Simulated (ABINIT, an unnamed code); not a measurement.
# KI (Cmcm): G0W0 with ABINIT, start to end, part 2 of 2

How does a plane-wave GW calculation on KI (Cmcm) run from the first input to the gap?

ABINIT 10.8.3; LDA and many-body steps on it, plane waves. Known limits of the many-body steps: not at the basis limit; no spin-orbit coupling; coarse k mesh.

So far. Step 2 (Ground state): The gap is direct, at Γ. Step 3 (Empty states on the mesh, 3×3×1 mesh, 347 bands): On this mesh the gap is 3.387 eV.

## 4. Screening, 3×3×1 mesh, 317 bands, screening to 176.9 eV

The RPA dielectric matrix is built and inverted for each q.

This step: RPA screening on LDA, plane waves, norm-conserving pseudopotentials.

run.abi reads:

```
acell 3*1.0 Angstrom
rprim 
  2.512660000000 -4.255227000000 0.000000000000
  2.512660000000 4.255227000000 0.000000000000
  0.000000000000 0.000000000000 8.676589000000
ntypat 2
znucl 19 53
natom 4
typat 1 1 2 2
xred 
  0.500000000000 0.500000000000 0.500000000000
  0.500000000000 0.500000000000 0.000000000000
  0.840230000000 0.159770000000 0.250000000000
  0.159770000000 0.840230000000 0.750000000000
pp_dirpath "pseudos"
pseudos "K.upf, I.upf"
ecut 32
ngkpt 3 3 1
nshiftk 1
shiftk 0 0 0
kptopt 1
chksymbreak 0
istwfk *1
occopt 1
irdwfk 1
optdriver 3
nband 317
ecuteps 6.5
inclvkb 2
awtr 1
symchi 1
indata_prefix "in"
outdata_prefix "out"
tmpdata_prefix "tmp"
```

Run with:

```bash
$ OMP_NUM_THREADS=1 mpirun -n 4 abinit run.abi > log
```

Numbers of over 12 decimals in the logs are rounded to 6 here.

Output:

```text
.Version 10.8.3 of ABINIT. v10.8.2 released Aug 2026.

 Symmetries : space group Cm c m (# 63); Bravais oC (1-face-center ortho.)
[... echo of the input left out ...]
== DATASET  1 ==================================================================
-   mpi_nproc: 4, omp_nthreads: 1 (-1 if OMP is not activated)

--- !DatasetInfo
iteration_state: {dtset: 1, }
dimensions: {natom: 4, nkpt: 4, mband: 317, nsppol: 1, nspinor: 1, nspden: 1, mpw: 10852, }
cutoff_energies: {ecut:  32.0, pawecutdg:  -1.0, }
electrons: {nelect:   3.20000000E+01, charge:   0.00000000E+00, occopt:   1.00000000E+00, tsmear:   1.00000000E-02, }

 SCREENING: Calculation of the susceptibility and dielectric matrices

 Based on a program developped by R.W. Godby, V. Olevano, G. Onida, and L. Reining.
 Incorporated in ABINIT by V. Olevano, G.-M. Rignanese, and M. Torrent.
.Using double precision arithmetic ; gwpc =  8

[... cell and pseudopotentials left out ...]
--------------------------------------------------------------------------------

 ==== K-mesh for the wavefunctions ====
 Number of points in the irreducible wedge :     4
[... list of points left out ...]
 Together with  8 symmetry operations and time-reversal symmetry
 yields     9 points in the full Brillouin Zone.

 ==== Q-mesh for the screening function ====
 Number of points in the irreducible wedge :     4
[... list of points left out ...]
 Together with  8 symmetry operations and time-reversal symmetry
 yields     9 points in the full Brillouin Zone.

 setmesh: FFT mesh size selected  =    32x   32x   64
          total number of points  =        65536

 vcoul_init : cutoff-mode = AUXILIARY_FUNCTION
 q-points for optical limit:   1
     1)      0.000010    0.000020    0.000030

- screening: taking advantage of time-reversal symmetry
- Maximum band index for partially occupied states nbvw = 16
- Remaining bands to be divided among processors   nbcw = 301
- Number of bands treated by each node ~75

 Number of electrons calculated from density =   32.0000; Expected =   32.0000
 average of density, n =  0.025557
 r_s =    2.1060
 omega_plasma =   15.4211 [eV]

 calculating chi0 at frequencies [eV] :
  1    0.000000E+00    0.000000E+00
  2    0.000000E+00    1.542107E+01

--------------------------------------------------------------------------------
  q-point number  1        q = ( 0.000000, 0.000000, 0.000000) [r.l.u.]
--------------------------------------------------------------------------------
[... chi0 elements left out ...]
 For q-point:  0.000010 0.000020 0.000030
  dielectric constant =   2.9202
  dielectric constant without local fields =   3.5536

  Average fulfillment of the sum rule on Im[epsilon] for q-point    1 :     85.36  [%]
[... wings left out ...]
  q-point number  2        q = ( 0.333333, 0.000000, 0.000000) [r.l.u.]
--------------------------------------------------------------------------------
[... chi0 elements left out ...]
  Average fulfillment of the sum rule on Im[epsilon] for q-point    2 :     87.46  [%]

 [... 2 further q-points ...]
```

Hardware: 4 MPI ranks of Arm Neoverse V1, shared host.

This step gave:

- ε∞ with local fields, on this mesh, along the program's q direction: 2.920
- the same without local fields: 3.554
- plasma frequency: 15.42 eV
- plane waves in the screening matrix: 1007

Local fields lower ε∞ by 18 %. On a Γ-centred mesh this coarse the value itself is usually too large, while a short band sum pulls it down.

## 5. Self-energy, 3×3×1 mesh, 317 bands, screening to 176.9 eV

The self-energy is evaluated for the states that the input lists, and the levels follow from it, in one-shot runs by the linearised quasiparticle equation.

This step: G0W0 on LDA, plane waves, norm-conserving pseudopotentials.

Edit run.abi of step 4 so:

```diff
@@ -25,8 +25,15 @@
 irdwfk 1
-optdriver 3
+optdriver 4
 nband 317
+gwcalctyp 0
+ecutsigx 32
+symsigma 1
+nkptgw 1
+kptgw 
+  0.0000000000 0.0000000000 0.0000000000
+bdgw 
+  15 18
 ecuteps 6.5
-inclvkb 2
-awtr 1
-symchi 1
+irdscr 1
+ppmodel 1
 indata_prefix "in"
```

Output:

```text
.Version 10.8.3 of ABINIT. v10.8.2 released Aug 2026.

 Symmetries : space group Cm c m (# 63); Bravais oC (1-face-center ortho.)
[... echo of the input left out ...]
== DATASET  1 ==================================================================
-   mpi_nproc: 4, omp_nthreads: 1 (-1 if OMP is not activated)

--- !DatasetInfo
iteration_state: {dtset: 1, }
dimensions: {natom: 4, nkpt: 4, mband: 317, nsppol: 1, nspinor: 1, nspden: 1, mpw: 10852, }
cutoff_energies: {ecut:  32.0, pawecutdg:  -1.0, }
electrons: {nelect:   3.20000000E+01, charge:   0.00000000E+00, occopt:   1.00000000E+00, tsmear:   1.00000000E-02, }

 SIGMA: Calculation of the GW corrections

 Based on a program developped by R.W. Godby, V. Olevano, G. Onida, and L. Reining.
 Incorporated in ABINIT by V. Olevano, G.-M. Rignanese, and M. Torrent.
.Using double precision arithmetic ; gwpc =  8

[... cell and pseudopotentials left out ...]
--------------------------------------------------------------------------------

 ==== K-mesh for the wavefunctions ====
 Number of points in the irreducible wedge :     4
[... list of points left out ...]
 Together with  8 symmetry operations and time-reversal symmetry
 yields     9 points in the full Brillouin Zone.

 ==== Q-mesh for screening function ====
 Number of points in the irreducible wedge :     4
[... list of points left out ...]
 Together with  8 symmetry operations and time-reversal symmetry
 yields     9 points in the full Brillouin Zone.

 vcoul_init : cutoff-mode = AUXILIARY_FUNCTION
 q-points for optical limit:   1
     1)      0.000010    0.000020    0.000030
 setmesh: FFT mesh size selected  =    45x   45x   90
          total number of points  =       182250

 Number of electrons calculated from density =   32.0000; Expected =   32.0000
 average of density, n =  0.025557
 r_s =    2.1060
 omega_plasma =   15.4211 [eV]

 === KS Band Gaps ===
  >>>> For spin  1
   Minimum direct gap =   3.3866 [eV], located at k-point      :   0.0000  0.0000  0.0000
   Fundamental gap    =   3.3866 [eV], Top of valence bands at :   0.0000  0.0000  0.0000
                                       Bottom of conduction at :   0.0000  0.0000  0.0000
 SIGMA fundamental parameters:
 PLASMON POLE MODEL  1
 number of plane-waves for SigmaX                10785
 number of plane-waves for SigmaC and W           1007
 number of plane-waves for wavefunctions         10785
 number of bands                                   317
 number of independent spin polarizations            1
 number of spinorial components                      1
 number of k-points in IBZ                           4
 number of q-points in IBZ                           4
 number of symmetry operations                       8
 number of k-points in BZ                            9
 number of q-points in BZ                            9
 number of frequencies for dSigma/dE                 9
 frequency step for dSigma/dE [eV]                0.25
 number of omega for Sigma on real axis              0
 max omega for Sigma on real axis  [eV]           0.00
 zcut for avoiding poles [eV]                     0.10

 EPSILON^-1 parameters (SCR file):
 dimension of the eps^-1 matrix on file           1007
 dimension of the eps^-1 matrix used              1007
 number of plane-waves for wavefunctions         10785
 number of bands                                   317
 number of q-points in IBZ                           4
 number of frequencies                               2
 number of real frequencies                          1
 number of imag frequencies                          1

 matrix elements of self-energy operator (all in [eV])

 Perturbative Calculation

--- !SelfEnergy_ee
iteration_state: {dtset: 1, }
kpoint     : [   0.000,    0.000,    0.000, ]
spin       : 1
KS_gap     :    3.387
QP_gap     :    5.715
Delta_QP_KS:    2.328
data: !SigmaeeData |
     Band     E0 <VxcDFT>   SigX SigC(E0)      Z dSigC/dE  Sig(E)    E-E0       E
       15  -0.300 -11.028 -14.079   1.288   0.802  -0.247 -12.442  -1.414  -1.714
       16  -0.235 -11.039 -14.083   1.281   0.803  -0.246 -12.454  -1.415  -1.650
       17   3.152  -6.784  -2.828  -2.871   0.842  -0.187  -5.870   0.914   4.065
       18   4.942  -6.642  -2.781  -2.872   0.839  -0.192  -5.813   0.829   5.771

== END DATASET(S) ==============================================================
================================================================================

 -outvars: echo values of variables after computation  --------
           etotal      0.0000000000E+00
            nband         317
             nkpt           4
          spgroup          63
 [... the other variables as echoed above ...]

 Calculation completed.
```

This step gave:

```
G0W0 gap on the points computed              : 5.715 eV
starting gap on the mesh                     : 3.387 eV
k of the valence top                         : 0, 0, 0
k of the conduction bottom                   : 0, 0, 0
Z at the valence top                         : 0.803
Z at the conduction bottom                   : 0.842
least direct G0W0 gap on the computed points : 5.715 eV
```

The gap on the mesh goes from 3.39 eV to 5.71 eV, a correction of +2.33 eV.

Limits: finite bands, cutoff and mesh; no spin-orbit coupling; coarse k mesh. v1 is the top filled band, c1 the lowest empty one. The levels before and after the correction (eV, zero at the valence-band top of each column):

|  | conduction bottom | valence top |
| --- | --- | --- |
| Kohn-Sham | 3.39 | 0.00 |
| G0W0 | 5.71 | 0.00 |

|  | level | energy (eV) |
| --- | --- | --- |
| Kohn-Sham | Γ v2 | -0.065 |
| Kohn-Sham | Γ v1 | 0.000 |
| Kohn-Sham | Γ c1 | 3.387 |
| Kohn-Sham | Γ c2 | 5.177 |
| G0W0 | Γ v2 | -0.064 |
| G0W0 | Γ v1 | 0.000 |
| G0W0 | Γ c1 | 5.715 |
| G0W0 | Γ c2 | 7.421 |

## 7. Results

```yaml
lda_gap: 3.39 eV, direct
g0w0_gap_on_the_mesh: 5.71 eV
gw_settings: 3×3×1 mesh, 317 bands, screening to 176.9 eV, Godby-Needs plasmon pole
known_limits: not at the basis limit; no spin-orbit coupling; coarse k mesh
```

G0W0 moves the gap on the mesh from 3.39 eV to 5.71 eV (+2.33 eV), with Z of 0.80 and 0.84 at the edges. Local fields lower the RPA ε∞ on this mesh from 3.55 to 2.92; a Γ-centred mesh this coarse tends to raise both, most where the direct gap is narrow, while a short band sum lowers them. Only 1 of the mesh's irreducible points was corrected, so a valley elsewhere could overtake. The dearest step here is «empty states on the mesh». Bands and cutoff are finite, so the gap is not at the basis limit. The miss can reach some tenths of an eV and take either sign; the mesh is an error of its own. In the G0W0 run levels were corrected at 1 k point alone, so a gap called «on the mesh» is the least over those, and an edge elsewhere would be missed. The 3×3×1 mesh is coarse for this cell, which bears on the long-range parts of exchange and screening. The many-body steps are scalar-relativistic: spin-orbit coupling is not in them.

[Paths, hosts, dates, memory and timing lines, banners, echoed tables and standing remarks are left out of the program output.]

[Logs are printed without paths, hosts, clocks, repeated set-up lines and the standing remarks that a program may print on its own settings, such as how far it seeks lower states.]

[Runs of the session that timed out or met a known fault of the program may be left out.]

[Hosts, paths, dates, database ids (printed as entryN), source tags and the programs' standing remarks are cut or masked in the printed files.]

[G0W0 gaps are taken among the corrected bands and points alone; a level outside them can change the order at an edge.]

[Where the unnamed code stands beside ABINIT at settings called matched, ABINIT's density can come from a denser mesh and the files from another edition; pairs whose starting gaps differed by over 0.03 eV were left out, so agreement reads better than it is.]
